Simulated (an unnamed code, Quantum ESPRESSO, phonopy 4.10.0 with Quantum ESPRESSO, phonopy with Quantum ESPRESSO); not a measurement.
## CeAl (Pm-3m): converging finite-displacement phonons

Aim: how the phonons of CeAl (Pm-3m) from displaced cells move with one setting.

Method: DFT PBEsol, scalar-relativistic, plane waves, PseudoDojo norm-conserving, 4f in core pseudopotentials (first level), in Quantum ESPRESSO 7.5.

### Step 1. The starting structure

Symmetry: Pm-3m, No. 221, cubic system. The conventional cell has a = 3.673 Å, b = 3.673 Å, c = 3.673 Å, α = 90.00°, β = 90.00°, γ = 90.00°. Nearest to Ce lie 8 Al at 3.18 Å. Nearest to Al lie 8 Ce at 3.18 Å. Farther neighbours are not listed.

### Step 2. A probe with smearing

A cheap run with smearing and empty bands tells whether the crystal has a gap, which sets the smearing width and the k meshes later on.

This step: DFT PBEsol, scalar-relativistic, plane waves, norm-conserving pseudopotentials, 4f in core (unnamed code).

input.yaml reads:

```yaml
crystal:
  lattice:
    - [3.673359, 0.0, 0.0]
    - [0.0, 3.673359, 0.0]
    - [0.0, 0.0, 3.673359]
  atoms:
    - { symbol: Ce, position: [0.5, 0.5, 0.5] }
    - { symbol: Al, position: [0.0, 0.0, 0.0] }
kpoints:
  mp_grid: { grid: [6, 6, 6] }
hamiltonian:
  xc: pbesol
  pseudopotentials:
    kind: nc
    paw: { Ce: "pseudopotentials/pbe/nc/lanthanide_3plus/Ce.nc.paw" }
scf:
  occupations: { method: gaussian, width: 0.1 }
output:
  forces: true
  stress: true
  eigenvalues: true
```

The run is started by

```sh
> dft run input.yaml --threads 2 --pin off --max-ram 5120MiB --backend cpu --events-out ev --progress --plain --runs-dir out
```

Numbers of over 12 decimals in the logs are rounded to 6 here.

What it wrote:

```text
Warning: <dir> the record states the generating functional pbe (its physics header spells it `PBE`), which answers neither for hamiltonian.xc's functional nor for the pbesol family's — results may be inconsistent (PPs are generated against a specific XC)
Engine: dft, aarch64-unknown-linux-gnu
Pseudopotentials: kind: nc
Pseudopotential: Ce, nc, valence charge 11, recommended cutoff 653.07327 eV (normal), <dir>
Pseudopotential: Al, nc, valence charge 3, recommended cutoff 544.227725 eV (normal), Al.nc.paw (PseudoDojo's, or run here from an input of PseudoDojo's: the run reads no file of this project's for it)
Functional definition: PBEsol
  exchange = pbesol_x
  correlation = pbesol_c
Crystal: 2 atoms, lattice volume = 49.567 Å³
Basis set: ecut = 653.07327 eV, 1863 PW (Γ), exchange–correlation on 64×64×64 points (8 copies of the dense FFT grid, shifted against one another)
[...]
E_xc         = -249.397321
  E_vxc        = -199.698512  (∫ρ·V_xc dr)
  E_ewald      = -826.686324
  E_smearing   = -0.002361  (= −TS)
  E_closure    = 0.000000  (closes the sum)
  Σ components = -1034.304561   (vs F -1034.304561, Δ=0.00e0)
--- Forces (eV/Å), atoms counted from 1 ---
  atom   1  Ce     0.00000000    -0.00000000     0.00000000
  atom   2  Al    -0.00000000    -0.00000000    -0.00000000
  max |Σ_I F_I| component: 4.52e-30 eV/Å
--- Stress (GPa, compression-positive) ---
        4.086465      -0.000000       0.000000
        0.000000       4.086465      -0.000000
        0.000000       0.000000       4.086465
  P = ⅓ Tr σ = 4.0865 GPa (40.865 kbar)
--- Band table (eV; the first three rows and the last of 20) ---
  k-point 0: bands = [... 3 lower, -6.3005, 3.6310, 9.4565, 9.4565, 14.1726, 14.1726, 14.1726, 14.7782]
  k-point 1: bands = [... 3 lower, -6.2783, 4.0816, 9.5314, 9.6668, 12.7661, 12.7661, 13.6249, 14.9170]
  k-point 2: bands = [... 3 lower, -6.2334, 5.2190, 8.5706, 10.1839, 11.5627, 11.5627, 14.7085, 15.2271]
  k-point 19: bands = [... 3 lower, -6.8812, 7.6371, 7.6371, 7.6371, 8.7257, 16.1033, 16.1033, 16.1033]
[key lines of the parts left out:]
SCF converged after 6 iterations
Free energy (F): -1034.304561 eV
Fermi energy:    10.640675 eV
```

Run time: 0.69 s. Hardware: 2 threads of Arm Neoverse V2, shared host; peak memory 0.25 GiB; 1.1 s of CPU time.

Numbers from this step:

```
pressure          : 4.086 GPa
volume per atom   : 24.78 Å³
gap on the k-mesh : 0 eV
```

No gap opens on this mesh, so smearing is kept; the start stands at 4.1 GPa.

### Step 3. The level's own cell, Quantum ESPRESSO PBEsol

A level has its own equilibrium cell, which is sought here. Plane waves with 4f in core potentials: the basis doesn't move with the atoms and converges with the cutoff.

This step: DFT PBEsol, scalar-relativistic, plane waves, PseudoDojo norm-conserving, 4f in core pseudopotentials (Quantum ESPRESSO 7.5).

relax.py reads:

```python
import os
import numpy as np
from ase.io import read, write
from ase.calculators.espresso import Espresso, EspressoProfile
from ase.constraints import FixSymmetry
from ase.optimize import BFGS
from ase.filters import FrechetCellFilter

def calculator(label):
    return Espresso(profile=EspressoProfile(command='mpirun -n 2 pw.x -nk 2', pseudo_dir=os.path.abspath('pseudo')), directory=label,
                    pseudopotentials={'Ce': 'Ce.upf', 'Al': 'Al.upf'}, kpts=(12, 12, 12),
                    input_data=dict(ecutwfc=50.0, ecutrho=200.0, occupations='smearing', smearing='fd', degauss=0.00735, conv_thr=1e-10,
                                    mixing_beta=0.7, electron_maxstep=200, tprnfor=True, tstress=True, input_dft='pbesol'))

atoms = read('POSCAR')
atoms.set_constraint(FixSymmetry(atoms, symprec=1e-3))
atoms.calc = calculator('relax')
opt = BFGS(FrechetCellFilter(atoms), trajectory='relax.traj')
if not opt.run(fmax=0.002, steps=80):
    raise RuntimeError('relaxation not converged')
print('cell', atoms.cell.cellpar().round(4), 'volume per atom', round(atoms.get_volume() / len(atoms), 4))
```

POSCAR reads:

```
Ce Al
 1.0000000000000000
     3.6733590000000000    0.0000000000000000    0.0000000000000000
     0.0000000000000000    3.6733590000000000    0.0000000000000000
     0.0000000000000000    0.0000000000000000    3.6733590000000000
 Ce  Al 
   1   1
Direct
  0.5000000000000000  0.5000000000000000  0.5000000000000000
  0.0000000000000000  0.0000000000000000  0.0000000000000000
```

The run is started by

```sh
> python relax.py
```

What it wrote:

```text
[clock times left out]
Step          Energy          fmax
BFGS:    0    -1034.358831        0.576794
BFGS:    1    -1034.371545        0.450900
BFGS:    2    -1034.392210        0.019602
BFGS:    3    -1034.392253        0.000724
cell [ 3.7459  3.7459  3.7459 90.     90.     90.    ] volume per atom 26.2801
```

Step by step:

| step | energy less that of the first step (eV) | volume (Å³) |
| --- | --- | --- |
| 1 | 0.0000 | 49.57 |
| 2 | -0.0127 | 50.18 |
| 3 | -0.0334 | 52.45 |
| 4 | -0.0334 | 52.56 |

| conventional cell, symmetrised | before | after | change |
| --- | --- | --- | --- |
| a (Å) | 3.673 | 3.746 | +2.0 % |
| b (Å) | 3.673 | 3.746 | +2.0 % |
| c (Å) | 3.673 | 3.746 | +2.0 % |
| volume (Å³/atom) | 24.78 | 26.28 | +6.0 % |

The relaxed structure:

```
CELL_PARAMETERS angstrom
3.74587 0.00000 0.00000
0.00000 3.74587 0.00000
0.00000 0.00000 3.74587
ATOMIC_POSITIONS crystal
Ce 0.50000 0.50000 0.50000
Al 0.00000 0.00000 0.00000
```

Numbers from this step:

```yaml
volume_per_atom: 26.28 Å³
```

The cutoff is raised for this step, since the stress converges more slowly than the forces and a low one would shrink the cell.

### Step 4. Displaced cells, shift 0.02 Å

At the zone centre all cells move alike, so single atoms of the unit cell are moved, by 0.02 Å along the few directions that symmetry leaves unlike.

forces.py reads:

```python
import os
import numpy as np
from ase.io import read, write
from ase.calculators.espresso import Espresso, EspressoProfile
from glob import glob

def calculator(label):
    return Espresso(profile=EspressoProfile(command='mpirun -n 2 pw.x -nk 2', pseudo_dir=os.path.abspath('pseudo')), directory=label,
                    pseudopotentials={'Ce': 'Ce.upf', 'Al': 'Al.upf'}, kpts=(12, 12, 12),
                    input_data=dict(ecutwfc=40.0, ecutrho=160.0, occupations='smearing', smearing='fd', degauss=0.00735, conv_thr=1e-10,
                                    mixing_beta=0.7, electron_maxstep=200, tprnfor=True, tstress=False, input_dft='pbesol'))

forces = []
for name in sorted(glob('POSCAR-*')):
    atoms = read(name, format='vasp')
    atoms.calc = calculator(name.replace('POSCAR', 'disp'))
    forces.append(atoms.get_forces())
    print(name, 'energy', round(atoms.get_potential_energy(), 6), 'eV  largest force', round(float(abs(forces[-1]).max()), 5), 'eV/A', flush=True)
np.save('forces.npy', np.array(forces))
```

POSCAR reads:

```
Ce Al
 1.0000000000000000
     3.7458667999999999    0.0000000000000000    0.0000000000000000
     0.0000000000000000    3.7458667999999999    0.0000000000000000
     0.0000000000000000    0.0000000000000000    3.7458667999999999
 Ce  Al 
   1   1
Direct
  0.5000000000000000  0.5000000000000000  0.5000000000000000
  0.0000000000000000  0.0000000000000000  0.0000000000000000
```

displace.py reads:

```python
import phonopy
from phonopy.interface.calculator import read_crystal_structure, write_supercells_with_displacements

cell, info = read_crystal_structure('POSCAR', interface_mode='vasp')
ph = phonopy.Phonopy(cell, supercell_matrix=[1, 1, 1], primitive_matrix='P')
ph.generate_displacements(distance=0.02)
write_supercells_with_displacements('vasp', ph.supercell, ph.supercells_with_displacements)
ph.save('phonopy_disp.yaml')
print(len(ph.supercells_with_displacements), 'displaced supercells of', len(ph.supercell), 'atoms')
```

The run is started by

```sh
> python displace.py
> python forces.py
```

What it wrote:

```text
POSCAR-001 energy -1034.387934 eV  largest force 0.06517 eV/A
POSCAR-002 energy -1034.387934 eV  largest force 0.06517 eV/A
```

The largest force component is 0.065 eV/Å.

### Step 5. From forces to phonons, shift 0.02 Å

Forces over shifts give the constants, symmetry fills in the rest, and the drift of the forces is removed so that the acoustic modes vanish at Γ.

phonons.py reads:

```python
import numpy as np
import phonopy

ph = phonopy.load('phonopy_disp.yaml', produce_fc=False, is_nac=False)
f = np.load('forces.npy')
ph.forces = f - f.mean(axis=1, keepdims=True)
ph.produce_force_constants()
ph.symmetrize_force_constants()
ph.run_qpoints([[0, 0, 0]])
print('THz', np.round(ph.qpoints.frequencies[0], 3))
ph.set_irreps([0, 0, 0], degeneracy_tolerance=0.05)
ph.show_irreps()
```

The run is started by

```sh
> python phonons.py
```

What it wrote:

```text
THz [-0.    -0.    -0.     5.933  5.933  5.933]

-------------------------------
  Irreducible representations
-------------------------------
q-point: [0. 0. 0.]
Point group: m-3m
Point group at q-point: m-3m

Original rotation matrices:

     1         2         3         4         5         6
 --------  --------  --------  --------  --------  --------
  1  0  0  -1  0  0   0 -1  0   0  1  0  -1  0  0   1  0  0
  0  1  0   0 -1  0   1  0  0  -1  0  0   0 -1  0   0  1  0
  0  0  1   0  0 -1   0  0  1   0  0 -1   0  0  1   0  0 -1

     7         8         9        10        11        12
 --------  --------  --------  --------  --------  --------
  0  1  0   0 -1  0   1  0  0  -1  0  0   0 -1  0   0  1  0
 -1  0  0   1  0  0   0 -1  0   0  1  0  -1  0  0   1  0  0
  0  0  1   0  0 -1   0  0 -1   0  0  1   0  0 -1   0  0  1

    13        14        15        16        17        18
 --------  --------  --------  --------  --------  --------
 -1  0  0   1  0  0   0  1  0   0 -1  0   0  0  1   0  0 -1
  0  1  0   0 -1  0   1  0  0  -1  0  0   1  0  0  -1  0  0
  0  0 -1   0  0  1   0  0 -1   0  0  1   0  1  0   0 -1  0

    19        20        21        22        23        24
 --------  --------  --------  --------  --------  --------
  0  0  1   0  0 -1   0  0  1   0  0 -1   0  0  1   0  0 -1
  0 -1  0   0  1  0  -1  0  0   1  0  0   0  1  0   0 -1  0
  1  0  0  -1  0  0   0 -1  0   0  1  0  -1  0  0   1  0  0

    25        26        27        28        29        30
 --------  --------  --------  --------  --------  --------
  0  0 -1   0  0  1   0  0 -1   0  0  1   0  0 -1   0  0  1
  1  0  0  -1  0  0   0 -1  0   0  1  0  -1  0  0   1  0  0
  0 -1  0   0  1  0  -1  0  0   1  0  0   0  1  0   0 -1  0

    31        32        33        34        35        36
 --------  --------  --------  --------  --------  --------
  0  0 -1   0  0  1   0  1  0   0 -1  0   1  0  0  -1  0  0
[...]
37        38        39        40        41        42
 --------  --------  --------  --------  --------  --------
[...]
43        44        45        46        47        48
 --------  --------  --------  --------  --------  --------
[...]
Transformation matrix:

 1.000  0.000  0.000
 0.000  1.000  0.000
 0.000  0.000  1.000

Rotation matrices after transformation matrix:

     E         i        C4        S4       C4^2       sgh
 --------  --------  --------  --------  --------  --------
[...]
C4        S4       C4^2       sgh       C2        sgd
 --------  --------  --------  --------  --------  --------
[...]
C4^2       sgh       C2        sgd       C3        S6
 --------  --------  --------  --------  --------  --------
[...]
C2        sgd       C3        S6        C4        S4
 --------  --------  --------  --------  --------  --------
[...]
C3        S6        C2        sgd       C3        S6
 --------  --------  --------  --------  --------  --------
[...]
C4        S4        C3        S6        C4        S4
 --------  --------  --------  --------  --------  --------
[...]
0  1  0   0 -1  0   0  0  1   0  0 -1   0  0  1   0  0 -1
  1  0  0  -1  0  0   1  0  0  -1  0  0   0 -1  0   0  1  0

    C3        S6        C2        sgd       C3        S6
 --------  --------  --------  --------  --------  --------
  0 -1  0   0  1  0  -1  0  0   1  0  0   0 -1  0   0  1  0
  0  0  1   0  0 -1   0  0  1   0  0 -1   0  0 -1   0  0  1
 -1  0  0   1  0  0   0  1  0   0 -1  0   1  0  0  -1  0  0

    C2        sgd       C3        S6        C4        S4
 --------  --------  --------  --------  --------  --------
 -1  0  0   1  0  0   0  1  0   0 -1  0   1  0  0  -1  0  0
  0  0 -1   0  0  1   0  0 -1   0  0  1   0  0 -1   0  0  1
  0 -1  0   0  1  0  -1  0  0   1  0  0   0  1  0   0 -1  0

Character table:

  1 (  -0.000): T1u
    ( 3,   0.0) ( 3, 180.0) ( 1,   0.0) ( 1, 180.0) ( 1, 180.0) ( 1,   0.0)
    ( 1,   0.0) ( 1, 180.0) ( 1, 180.0) ( 1,   0.0) ( 1, 180.0) ( 1,   0.0)
    ( 1, 180.0) ( 1,   0.0) ( 1, 180.0) ( 1,   0.0) ( 0,   0.0) ( 0,   0.0)
    ( 1, 180.0) ( 1,   0.0) ( 0,   0.0) ( 0,   0.0) ( 1,   0.0) ( 1, 180.0)
    ( 0,   0.0) ( 0,   0.0) ( 1, 180.0) ( 1,   0.0) ( 0,   0.0) ( 0,   0.0)
    ( 1,   0.0) ( 1, 180.0) ( 0,   0.0) ( 0,   0.0) ( 1,   0.0) ( 1, 180.0)
    ( 0,   0.0) ( 0,   0.0) ( 1, 180.0) ( 1,   0.0) ( 0,   0.0) ( 0,   0.0)
    ( 1, 180.0) ( 1,   0.0) ( 0,   0.0) ( 0,   0.0) ( 1,   0.0) ( 1, 180.0)

  4 (   5.933): T1u
    ( 3,   0.0) ( 3, 180.0) ( 1,   0.0) ( 1, 180.0) ( 1, 180.0) ( 1,   0.0)
    ( 1,   0.0) ( 1, 180.0) ( 1, 180.0) ( 1,   0.0) ( 1, 180.0) ( 1,   0.0)
    ( 1, 180.0) ( 1,   0.0) ( 1, 180.0) ( 1,   0.0) ( 0,   0.0) ( 0,   0.0)
    ( 1, 180.0) ( 1,   0.0) ( 0,   0.0) ( 0,   0.0) ( 1,   0.0) ( 1, 180.0)
    ( 0,   0.0) ( 0,   0.0) ( 1, 180.0) ( 1,   0.0) ( 0,   0.0) ( 0,   0.0)
    ( 1,   0.0) ( 1, 180.0) ( 0,   0.0) ( 0,   0.0) ( 1,   0.0) ( 1, 180.0)
    ( 0,   0.0) ( 0,   0.0) ( 1, 180.0) ( 1,   0.0) ( 0,   0.0) ( 0,   0.0)
    ( 1, 180.0) ( 1,   0.0) ( 0,   0.0) ( 0,   0.0) ( 1,   0.0) ( 1, 180.0)
```

Numbers from this step:

```yaml
highest_optical_zone_centre_mode_no_lo_to_term: 197.9 cm⁻¹
lowest_optical_zone_centre_mode: 197.9 cm⁻¹
```

No LO-TO term; unit eigenvectors of the mass-weighted matrix. The modes at Γ (shares of kinetic energy by element, %):

| mode | frequency (cm⁻¹) | symmetry | Ce % | Al % |
| --- | --- | --- | --- | --- |
| 1 | 0.0 | T1u | 84 | 16 |
| 2 | 0.0 | T1u | 84 | 16 |
| 3 | 0.0 | T1u | 84 | 16 |
| 4 | 197.9 | T1u | 16 | 84 |
| 5 | 197.9 | T1u | 16 | 84 |
| 6 | 197.9 | T1u | 16 | 84 |

Displacements in mode 4 (197.9 cm⁻¹), the largest set to 1:
```
Ce1  0.00  0.00 -0.19
Al2  0.00  0.00  1.00
```

The lowest optical mode at Γ lies at 198 cm⁻¹.

### Step 6. Forces on displaced atoms, shift 0.001 Å

A small shift can drown in the noise of the forces and a large one picks up anharmonic terms, so the shift is scanned.

forces.py is that of step 4.

POSCAR is that of step 4.

displace.py, as its differences from that of step 4:

```diff
@@ -5,3 +5,3 @@
 ph = phonopy.Phonopy(cell, supercell_matrix=[1, 1, 1], primitive_matrix='P')
-ph.generate_displacements(distance=0.02)
+ph.generate_displacements(distance=0.001)
 write_supercells_with_displacements('vasp', ph.supercell, ph.supercells_with_displacements)
```

The run is started by

```sh
> python displace.py
> python forces.py
```

What it wrote:

```text
POSCAR-001 energy -1034.388584 eV  largest force 0.00326 eV/A
POSCAR-002 energy -1034.388584 eV  largest force 0.00326 eV/A
```

The largest force component is 0.0033 eV/Å; forces this small want a tight SCF.

### Step 7. Force constants by phonopy, shift 0.001 Å

phonons.py is that of step 5.

The run is started by

```sh
> python phonons.py
```

What it wrote:

```text
THz [0.    0.    0.    5.936 5.936 5.936]

-------------------------------
  Irreducible representations
-------------------------------
q-point: [0. 0. 0.]
Point group: m-3m
Point group at q-point: m-3m

Original rotation matrices:

     1         2         3         4         5         6
 --------  --------  --------  --------  --------  --------
  1  0  0  -1  0  0   0 -1  0   0  1  0  -1  0  0   1  0  0
  0  1  0   0 -1  0   1  0  0  -1  0  0   0 -1  0   0  1  0
  0  0  1   0  0 -1   0  0  1   0  0 -1   0  0  1   0  0 -1

     7         8         9        10        11        12
 --------  --------  --------  --------  --------  --------
[...]
13        14        15        16        17        18
 --------  --------  --------  --------  --------  --------
[...]
37        38        39        40        41        42
[...]
43        44        45        46        47        48
[...]
Transformation matrix:

 1.000  0.000  0.000
 0.000  1.000  0.000
 0.000  0.000  1.000

Rotation matrices after transformation matrix:

[...]
C4        S4       C4^2       sgh       C2        sgd
[...]
C4^2       sgh       C2        sgd       C3        S6
[...]
C2        sgd       C3        S6        C4        S4
[...]
C3        S6        C2        sgd       C3        S6
[...]
C4        S4        C3        S6        C4        S4
[...]
C3        S6        C2        sgd       C3        S6
 --------  --------  --------  --------  --------  --------
[...]
C2        sgd       C3        S6        C4        S4
 --------  --------  --------  --------  --------  --------
[...]
0  0 -1   0  0  1   0  0 -1   0  0  1   0  0 -1   0  0  1
  0 -1  0   0  1  0  -1  0  0   1  0  0   0  1  0   0 -1  0

Character table:

  1 (   0.000): T1u
    ( 3,   0.0) ( 3, 180.0) ( 1,   0.0) ( 1, 180.0) ( 1, 180.0) ( 1,   0.0)
    ( 1,   0.0) ( 1, 180.0) ( 1, 180.0) ( 1,   0.0) ( 1, 180.0) ( 1,   0.0)
    ( 1, 180.0) ( 1,   0.0) ( 1, 180.0) ( 1,   0.0) ( 0,   0.0) ( 0,   0.0)
[...]
4 (   5.936): T1u
[...]
( 0,   0.0) ( 0,   0.0) ( 1, 180.0) ( 1,   0.0) ( 0,   0.0) ( 0,   0.0)
    ( 1, 180.0) ( 1,   0.0) ( 0,   0.0) ( 0,   0.0) ( 1,   0.0) ( 1, 180.0)
```

The highest optical mode goes from 197.9 cm⁻¹ in the first run to 198.0 cm⁻¹ in the same cell.

### Step 8. The two compared: Quantum ESPRESSO PBEsol PseudoDojo 40 (own cell), shift 0.02 A and Quantum ESPRESSO PBEsol PseudoDojo 40, shift 0.001 A

Modes are matched by rank at each shared wavevector, so modes of unlike symmetry can be paired where their order differs.

Worked out from the results:

```yaml
root_mean_square_difference: 0.1 cm⁻¹
largest_difference: 0.1 cm⁻¹
```

Mode numbers are those of the first run; the acoustic modes at Γ are left out. Frequencies side by side, by row:

| q (reciprocal lattice) | mode | Quantum ESPRESSO PBEsol PseudoDojo 40 (own cell), shift 0.02 A (cm⁻¹) | Quantum ESPRESSO PBEsol PseudoDojo 40, shift 0.001 A (cm⁻¹) |
| --- | --- | --- | --- |
| 0 0 0 | 4 | 197.9 | 198 |
| 0 0 0 | 5 | 197.9 | 198 |
| 0 0 0 | 6 | 197.9 | 198 |

The largest difference on the solved modes is 0.10 cm⁻¹, 0.051 % of the first level's highest frequency.

### Step 9. Displaced cells, shift 0.005 Å

forces.py is that of step 6.

POSCAR is that of step 6.

displace.py, as its differences from that of step 6:

```diff
@@ -5,3 +5,3 @@
 ph = phonopy.Phonopy(cell, supercell_matrix=[1, 1, 1], primitive_matrix='P')
-ph.generate_displacements(distance=0.001)
+ph.generate_displacements(distance=0.005)
 write_supercells_with_displacements('vasp', ph.supercell, ph.supercells_with_displacements)
```

The run is started by

```sh
> python displace.py
> python forces.py
```

What it wrote:

```text
POSCAR-001 energy -1034.388545 eV  largest force 0.01628 eV/A
POSCAR-002 energy -1034.388545 eV  largest force 0.01628 eV/A
```

The largest force component is 0.016 eV/Å.

(Continued in part 2 of 2.)

[Host names and launcher messages were left out of these logs when they were recorded.]

[Logs are printed without paths, hosts, clocks, repeated set-up lines and the standing remarks that a program may print on its own settings, such as how far it seeks lower states.]

[Hosts, paths, dates, database ids (printed as entryN), source tags and the programs' standing remarks are cut or masked in the printed files.]
